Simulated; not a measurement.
# A test for a periodic distortion in a T-HfTe2 monolayer in a cell of 2 units

Does a charge-density wave form in a T-HfTe2 monolayer in a cell of 2 units, and how would photoemission show it? Spin–orbit coupling is left out of the bands unless a step names it.

Program: an electronic-structure code. Level of theory: DFT, PBEsol, plane-wave PAW, default files, scalar-relativistic. Results are calculated unless marked as measured.

## Step 1: The starting structure

The cell holds 3 atoms: 2 Te and 1 Hf. Cell: a = 3.992 Å, b = 3.992 Å, c = 18.478 Å, α = 90.0°, β = 90.0°, γ = 120.0°. It derives from HfTe2. How the cell was made: sheets cut from a layered crystal; 1 sheet. Regions: L1, 1 atom (1 Te); L2, 1 atom (1 Hf); L3, 1 atom (1 Te). Vacuum lies along c.

## Step 2: The plain sheet

The plain sheet, as typed and not relaxed, is the reference.

input.yaml

```yaml
crystal:
  lattice:
    - [3.992400152, 0.0, 0.0]
    - [-1.996200076, 3.457519954, 0.0]
    - [0.0, 0.0, 18.4782157384]
  atoms:
    - { symbol: Te, position: [0.333333333, 0.666666667, 0.594116656] }
    - { symbol: Hf, position: [0.0, 0.0, 0.5] }
    - { symbol: Te, position: [0.666666667, 0.333333333, 0.405883344] }
kpoints:
  mp_grid: { grid: [18, 18, 1] }
  band_path:
    path:
      - [0.3333333333333, 0.3333333333333, 0.0]
      - [0.0, 0.0, 0.0]
      - [0.5, 0.0, 0.0]
      - [0.3333333333333, 0.3333333333333, 0.0]
    npoints: 20
scf:
  occupations: { method: fermi_dirac, width: 0.02 }
  n_extra_bands: 8
hamiltonian:
  xc: pbesol
  pseudopotentials: { kind: paw }
output:
  forces: true
  write_potential: true
  volumetric_format: []
  dos:
    projected: true
    de: 0.05
    e_range: [-30, 12]
    method: { smearing: { sigma: 0.08, scheme: gaussian } }
  fatbands: true
```

Started as:

```sh
$ dft run input.yaml --threads 4 --pin off --max-ram 12288MiB --backend cpu --events-out ev --progress --plain --runs-dir out
```

Numbers of over 12 decimals in the logs are rounded to 6 here.

The program printed:

```text
scf.n_extra_bands = 8 over 29 filled bands (N_el = 58.0): the run solves 37 bands
Engine: dft, aarch64-unknown-linux-gnu
Pseudopotentials: kind: paw
Pseudopotential: Te, paw, valence charge 16, recommended cutoff 420 eV (normal), Te.paw
Pseudopotential: Hf, paw, valence charge 26, recommended cutoff 420 eV (normal), Hf.paw
Functional definition: PBEsol
  exchange = pbesol_x
  correlation = pbesol_c
Crystal: 3 atoms, lattice volume = 255.070 Å³
Basis set: ecut = 420 eV, 5041 PW (Γ), exchange–correlation on 54×54×250 points (8 copies of the dense FFT grid, shifted against one another)
Bands: 37, of which v1, the nominal top of the filled ones, is band 29 counted from 1 (28 counted from 0)
Symmetry: 12 space group operations
Space group: P-3m1 (ITA 164), of the structure as read, at distance tolerance 6.3e-5 Å
k-points: 37 of 324
Non-local potential: Te, projectors of the file, l = 0: 2, l = 1: 2, l = 2: 2, l = 3: 2
Non-local potential: Hf, projectors of the file, l = 0: 3, l = 1: 2, l = 2: 2, l = 3: 3
PAW form: soft (Blöchl's): semilocal exchange-correlation on the pseudo side does not see the compensation charge
PAW frozen core: Te, regenerated for the run's functional, and the local potential with it (the file was generated under x = pbe(κ = 0.804, μ = 0.219515), c = pbe(β = 0.066725))
PAW frozen core: Hf, regenerated for the run's functional, and the local potential with it (the file was generated under x = pbe(κ = 0.804, μ = 0.219515), c = pbe(β = 0.066725))
PAW one-centre angular grid: Te, 590 points (default); XC on 64 Gauss nodes
PAW one-centre angular grid: Hf, 590 points (default); XC on 64 Gauss nodes
Initial density: superposition of atomic densities (neutral atoms: chi_scale 0, normalization atom), corrected by the library's trained network
Initial wavefunctions: pseudopotential atomic-orbital guess
Functional: x = pbesol(κ = 0.804, μ = 0.123457), c = pbesol(β = 0.046)
SCF iter   1: F=—  HF=-29403.330965 eV  |F-HF|=—  |Δ(HF+E_count)|=         —  Δρ=1.57e-3  dr2=7.42e-3  ethr=1.77e-3  ⟨swp⟩=8.9  Hψ=6372  notcnv=0
preconditioner: auto → LDOS  [metal: Δε(μ)=0.044 eV  Ē_g=12.040 eV  σ=0.020 eV  W_gap=0.48  n_scr=54 (ndim 8)  ℏωp=12.7 eV  f_vac=0.626  D(μ)=0.95/eV (n_scr^D=4)  β→1.0]
SCF iter   2: F=—  HF=-29403.331755 eV  |F-HF|=—  |Δ(HF+E_count)|=   7.90e-4  Δρ=9.72e-4  dr2=4.74e-3  ethr=1.28e-5  ⟨swp⟩=3.0  Hψ=3311  notcnv=0  defer=96
SCF iter   3: F=—  HF=-29403.329625 eV  |F-HF|=—  |Δ(HF+E_count)|=   2.13e-3  Δρ=2.47e-4  dr2=1.78e-4  ethr=8.17e-6  ⟨swp⟩=2.4  Hψ=2537  notcnv=0  defer=96
SCF iter   4: F=—  HF=-29403.329600 eV  |F-HF|=—  |Δ(HF+E_count)|=   2.57e-5  Δρ=6.66e-5  dr2=2.00e-5  ethr=3.07e-7  ⟨swp⟩=2.0  Hψ=2329  notcnv=0  defer=96
SCF iter   5: F=—  HF=-29403.329570 eV  |F-HF|=—  |Δ(HF+E_count)|=   2.94e-5  Δρ=1.71e-5  dr2=3.00e-6  ethr=3.44e-8  ⟨swp⟩=2.0  Hψ=2315  notcnv=0  defer=96
SCF iter   6: F=—  HF=-29403.329570 eV  |F-HF|=—  |Δ(HF+E_count)|=   2.14e-7  Δρ=6.98e-6  dr2=2.83e-7  ethr=5.18e-9  ⟨swp⟩=2.0  Hψ=1457  notcnv=0  defer=96
SCF iter   7: F=-29403.329570 eV  HF=-29403.329570 eV  |F-HF|=1.33e-8  |Δ(HF+E_count)|=   1.66e-7  Δρ=1.75e-6  dr2=8.06e-9  ethr=1.72e-10  ⟨swp⟩=18.4  Hψ=10636  notcnv=0
SCF 1 converged in 7 iterations: F = -29403.329570 eV  dr2 = 8.06e-9
  greatest PAW one-centre occupation: 0.998 electrons in one spin orbital (limit 2), on the Hf atom at site 1 (counted from 0), in its partial waves of l = 3
NSCF: frozen V_eff on 61 k-points
SCF converged after 7 iterations
Free energy (F): -29403.329570 eV
Harris-Foulkes:  -29403.329570 eV  (|F-HF|=1.33e-8)
Internal energy: -29403.328211 eV  (E = F + TS)
E sigma→0 (E₀):  -29403.328890 eV
Entropy (-TS):   -0.001359 eV (-0.453 meV/atom)
Fermi energy:    0.875177 eV
--- Per-component energies (eV) ---
  E_band       = -1246.789853
  E_kinetic    = 781.887370
  E_local      = -45753.160341  (includes V_loc(G=0)·N_el)
  E_nonlocal   = -1854.041177
  E_hartree    = 22694.738041
  E_xc         = -543.011094
  E_vxc        = -472.439491  (∫ρ·V_xc dr)
  E_paw        = -15975.850018  (= ΣΔE_a)
  E_vpaw       = 661.491841  (= ΣTr[D̂ρ^β])
  E_aug_tail   = -0.000394  (compensation charges beyond the density's cutoff)
  E_ewald      = 11244.108681
  E_core_change = 2.000722  (= ΣΔE_core)
  E_smearing   = -0.001359  (= −TS)
  E_closure    = -0.000000  (closes the sum)
  Σ components = -29403.329570   (vs F -29403.329570, Δ=0.00e0)
--- Forces (eV/Å), atoms counted from 1 ---
  atom   1  Te    -0.00000000    -0.00000000    -0.10032368
  atom   2  Hf     0.00000000    -0.00000000     0.00000000
  atom   3  Te     0.00000000     0.00000000     0.10032368
  max |Σ_I F_I| component: 1.39e-17 eV/Å
--- Band table (eV; the first three rows and the last of 37) ---
  k-point 0: bands = [... 25 lower, -1.3252, -0.4874, 1.1154, 1.1154, 1.6859, 1.6859, 1.8592, 4.6760, ... 4 higher]
  k-point 1: bands = [... 25 lower, -1.3143, -0.3765, 0.6840, 0.9082, 1.7200, 1.8943, 2.0645, 4.6811, ... 4 higher]
  k-point 2: bands = [... 25 lower, -1.2856, -0.2028, -0.0376, 0.5735, 1.6382, 2.2275, 2.3722, 4.2861, ... 4 higher]
  k-point 36: bands = [... 25 lower, -2.8130, -1.6426, -1.3145, -1.3145, 2.2429, 2.8893, 2.8893, 4.6188, ... 4 higher]
```

Elapsed: 11 s, on 4 threads of Arm Neoverse V1, shared host; peak memory 0.76 GiB; 42 s of CPU time.

Numbers from this step:

```
free energy                                    : -29403.3296 eV
energy at zero smearing                        : -29403.3289 eV
smearing term TS                               : 0.001359 eV
Fermi energy                                   : 0.8752 eV
symmetry operations                            : 12
zero of energy                                 : Fermi level
share of occupied states in no projected shell : 0.0055 of the occupied states in the window
DOS at the Fermi level                         : 0.7579 states/eV/cell
work function, upper face                      : 4.794 eV
work function, lower face                      : 4.794 eV
```

The electronic bands at the labelled points (eV, zero at the Fermi level; # counts the bands kept):

```
  point     #3     #4     #5     #6     #7    #8    #9
      K  -3.69  -2.52  -2.19  -2.19   1.37  2.01  2.01
halfway  -2.88  -2.19  -1.77  -1.08   0.95  1.46  2.36
      Γ  -2.20  -1.36   0.24   0.24   0.81  0.81  0.98
halfway  -2.68  -2.11  -1.08  -0.96   0.33  1.95  2.03
      M  -2.59  -2.29  -1.84  -1.17  -0.02  2.26  2.27
halfway  -2.73  -2.48  -2.23  -1.93   0.86  2.13  2.24
      K  -3.69  -2.52  -2.19  -2.19   1.37  2.01  2.01
```

The electronic bands as a text plot (rows in eV):

```
    2.3 |  *************                   *********************
    1.9 |****           **              *****              ******
    1.6 |    *******      ***        ***
    1.3 |*********  ***********    ***                       ****
    1.0 |         ******************                       **
    0.7 |                      *********                 **
    0.4 |                       *       ****           **
    0.1 |                     ** **         ***********
   -0.2 |                    **   ****
   -0.5 |                 ****     *  **
   -0.9 |            ********       * *****
   -1.2 |          **   *******   ****   **************
   -1.5 |       ***  ***       ***    *      ****      *
   -1.8 |    ***    *   **             *         **********
   -2.1 |****    ******* *************************        *******
   -2.4 |******** **   **    **   **     *        ***************
   -2.7 |       **   **   ***       ***   **    ************
   -3.0 |    ***  ***   **             **   ****            *
   -3.3 |  **       ****                 ****                **
   -3.7 |***********                         ********************
   -4.0 |         *******               *****
   -4.3 |*********       *****     *****     ***               **
   -4.6 |                     *****             **         ****
   -4.9 |                                         *********
         K                      Γ                    M          K
```

The DOS has structure finer than the step of the table below, so its rows give means over 0.5 eV, whole bins alone (the curve runs from -14.7 to 4.33 eV). Peaks (eV: height): total -12.97: 69.8; Hf 4f -12.97: 69.7; Te 5p -3.67: 5.34, -2.27: 3.88, -1.77: 3.07, -1.38: 2.79; Hf 5d -2.17: 2.45, 0.82: 1.99, 2.23: 6.01, 3.23: 2.00; Te 5s -10.57: 6.13.

* holds the states left over by the projection beside any projected weight of its own. Table of DOS by E, zero at the Fermi level; means over each step; 7 of 8 lines; values in states/eV/cell:

```
E (eV)    total    Hf 4f    Te 5p    Hf 5d    Te 5s    Hf 6s   Hf 6p*
 -13.5  0.00166  0.00166        0        0        0        0        0
 -13.0     27.7     27.6  0.00818  0.00206   0.0358  0.00158   2.5e-4
 -12.5    0.325    0.324   1.1e-4   2.4e-5   4.4e-4   4.3e-5   2.6e-6
 -12.0    0.378   9.6e-4  0.00764   2.7e-4    0.247    0.121   6.6e-4
 -11.5    0.874  0.00466   0.0282  0.00701    0.619    0.211  0.00338
 -11.0     2.88   0.0152   0.0585    0.227     2.39    0.172   0.0153
 -10.5     3.87   0.0188   0.0408    0.423     3.33   0.0398   0.0210
 -10.0   1.7e-4        0        0   1.1e-5   1.5e-4        0   1.3e-6
  -9.5        0        0        0        0        0        0        0
  -9.0        0        0        0        0        0        0        0
  -8.5        0        0        0        0        0        0        0
  -8.0        0        0        0        0        0        0        0
  -7.5        0        0        0        0        0        0        0
  -7.0        0        0        0        0        0        0        0
  -6.5        0        0        0        0        0        0        0
  -6.0        0        0        0        0        0        0        0
  -5.5   6.8e-4        0   4.0e-4   1.3e-4   8.1e-6   1.4e-4   5.4e-6
  -5.0    0.662        0    0.390    0.124   0.0131    0.129  0.00579
  -4.5     1.71   3.0e-4     1.03    0.276   0.0851    0.308   0.0153
  -4.0     1.98   3.7e-4     1.26    0.290    0.177    0.228   0.0250
  -3.5     3.10   2.6e-4     2.40    0.560   0.0244   0.0365   0.0740
  -3.0     2.22   6.0e-4     1.50    0.636   0.0195   0.0245   0.0387
  -2.5     4.73   8.2e-4     3.14     1.39   0.0946   0.0352   0.0673
  -2.0     4.14  0.00121     2.86     1.10   0.0810   0.0307   0.0679
  -1.5     2.61  0.00141     2.14    0.343   0.0567   0.0198   0.0526
  -1.0     2.21  0.00150     1.92    0.228   0.0156  0.00498   0.0429
  -0.5    0.425   3.1e-4    0.299    0.113  0.00317  0.00209  0.00725
   0.0    0.794   2.1e-4    0.259    0.484   0.0140   0.0171   0.0195
   0.5     1.50   1.8e-4    0.288     1.12   0.0188   0.0272   0.0462
   1.0     1.81   2.5e-4    0.333     1.39   0.0101   0.0241   0.0539
   1.5     1.97   4.9e-4    0.576     1.31  0.00222   0.0180   0.0650
   2.0     3.88   5.1e-4    0.665     2.98  0.00690    0.129   0.0956
   2.5     2.24   1.3e-4    0.195     1.82  0.00394    0.191   0.0377
   3.0     1.20        0    0.352    0.633   0.0437  0.00876    0.167
   3.5     3.09   1.2e-4    0.928     1.30   0.0929    0.178    0.585
   4.0     3.22   8.7e-5     1.04     1.18    0.112    0.258    0.629
```

This run's widths, added to any smearing of the DOS itself: Gaussian 0.35 eV, Lorentzian 0.1 eV plus 0.08 an eV of depth. The intensity by binding energy, zero at the Fermi level; values in % of the maximum within 13 eV:

```
binding energy (eV)  21.2 eV  150 eV  1486.7 eV  9251.7 eV
               -1.0     1.09   0.202      0.260       1.29
               -0.5     1.79   0.228      0.321       1.88
                0.0     8.05   0.333      0.729       6.22
                0.5     14.2   0.491       1.21       12.4
                1.0     41.6    1.14       3.28       40.1
                1.5     52.5    1.37       4.07       50.1
                2.0     81.6    1.74       5.82       67.7
                2.5     91.4    1.86       6.41       72.9
                3.0     54.7    1.30       4.03       44.8
                3.5     50.3    1.38       3.95       46.3
                4.0     37.0    1.29       3.28       41.2
                4.5     25.1    1.07       2.44       29.1
                5.0     12.8   0.837       1.53       14.7
                5.5     4.25   0.732      0.969       5.79
                6.0     2.10   0.783      0.907       3.80
                6.5     1.39   0.888      0.978       3.43
                7.0     1.05    1.03       1.11       3.59
                7.5    0.881    1.23       1.31       4.14
                8.0    0.820    1.49       1.58       5.18
                8.5    0.865    1.86       1.97       7.05
                9.0     1.08    2.40       2.55       10.6
                9.5     1.69    3.24       3.52       18.7
               10.0     3.60    4.77       5.41       41.1
               10.5     7.78    7.53       8.95       88.8
               11.0     6.89    10.6       11.9       89.9
               11.5        -    16.0       16.7       58.7
               12.0        -    30.8       31.1       48.9
               12.5        -    69.0       69.1       67.4
               13.0        -    98.5       98.5       85.8
               13.5        -    55.6       55.6       49.0
               14.0        -    24.7       24.7       22.8
               14.5        -    12.8       12.8       12.5
```

From the Fermi level. Table of planar mean, electrostatic potential by z:

z (Å), planar mean, electrostatic potential (eV) and a bar from the least value:
```
      0.0       4.79 ##############################
      0.5       4.79 ##############################
      1.0       4.79 ##############################
      1.5       4.79 ##############################
      2.0       4.79 ##############################
      2.5       4.79 ##############################
      3.0       4.79 ##############################
      3.5       4.79 ##############################
      4.0       4.79 ##############################
      4.5       4.78 ##############################
      5.0       4.75 ##############################
      5.5       4.62 ##############################
      6.0       4.04 ############################
      6.5       1.61 #######################
      7.0      -1.21 ################
      7.5       0.99 #####################
      8.0      -3.15 ###########
      8.5      -5.12 #######
      9.0      -8.07 
      9.5      -7.97 
     10.0      -5.03 #######
     10.5      -2.98 ############
     11.0       0.99 #####################
     11.5      -1.30 ################
     12.0       1.79 #######################
     12.5       4.09 ############################
     13.0       4.63 ##############################
     13.5       4.75 ##############################
     14.0       4.78 ##############################
     14.5       4.79 ##############################
     15.0       4.79 ##############################
     15.5       4.79 ##############################
     16.0       4.79 ##############################
     16.5       4.79 ##############################
     17.0       4.79 ##############################
     17.5       4.79 ##############################
     18.0       4.79 ##############################
```

The spectra weight each projected shell by its atomic cross section (Dirac–Hartree–Slater) and angular factor, for unpolarised light with the analyser at 90° from the beam. Broadening, on top of any smearing of the DOS itself: a Gaussian of 0.35 eV and a Lorentzian of 0.1 eV plus 0.08 times the binding energy (full widths), Fermi edge at 300 K. Each atom is damped by exp[−depth/(λ cos θ)], θ = 60° from the normal, λ from the universal curve. Curves are cut 10 eV under the photon energy, above any shell that the free atom's threshold puts out of reach, or at the lower edge of the window: 11.2 eV at 21.2 eV, 14.7 eV at 150 eV, 14.7 eV at 1486.7 eV and 14.7 eV at 9251.7 eV. Dipole terms alone, which is rough above 3 keV; no background, satellites or final-state effects.

Share of each shell in the spectrum's area (%), by photon energy:

```
shell  21.2 eV  150 eV  1486.7 eV  9251.7 eV
Te 5s      0.4     2.1        3.2       34.1
Te 5p     56.0     1.9        5.4       29.1
Hf 6s      0.0     0.1        0.1        2.0
Hf 5d     43.4     0.4        2.7        7.5
Hf 4f      0.0    95.6       88.6       27.1
```

Cross sections used, in Mb an electron:

```
shell  21.2 eV  150 eV  1486.7 eV  9251.7 eV
Te 5s    0.034   0.027     8.4e-4     2.5e-5
Te 5p      1.4   0.013     6.2e-4     9.8e-6
Hf 6s    0.019  0.0051     2.0e-4     7.6e-6
Hf 5d      4.4  0.0071     1.0e-3     7.9e-6
Hf 4f        -    0.50     0.0073     6.5e-6
```

At the Fermi level the DOS is 0.76 states/eV a cell, and on the broadened curves Hf 5d holds 61 % of the total there.

[end of part 1 of 3]

[Logs are printed without paths, hosts, clocks, repeated set-up lines and the standing remarks that a program may print on its own settings, such as how far it seeks lower states.]

[Hosts, paths, dates, database ids (printed as entryN), source tags and the programs' standing remarks are cut or masked in the printed files.]

[Maps of the electrostatic potential energy from the program leave out the sawtooth potential of an applied field or a dipole correction, so their vacuum need not be flat; work functions include it.]
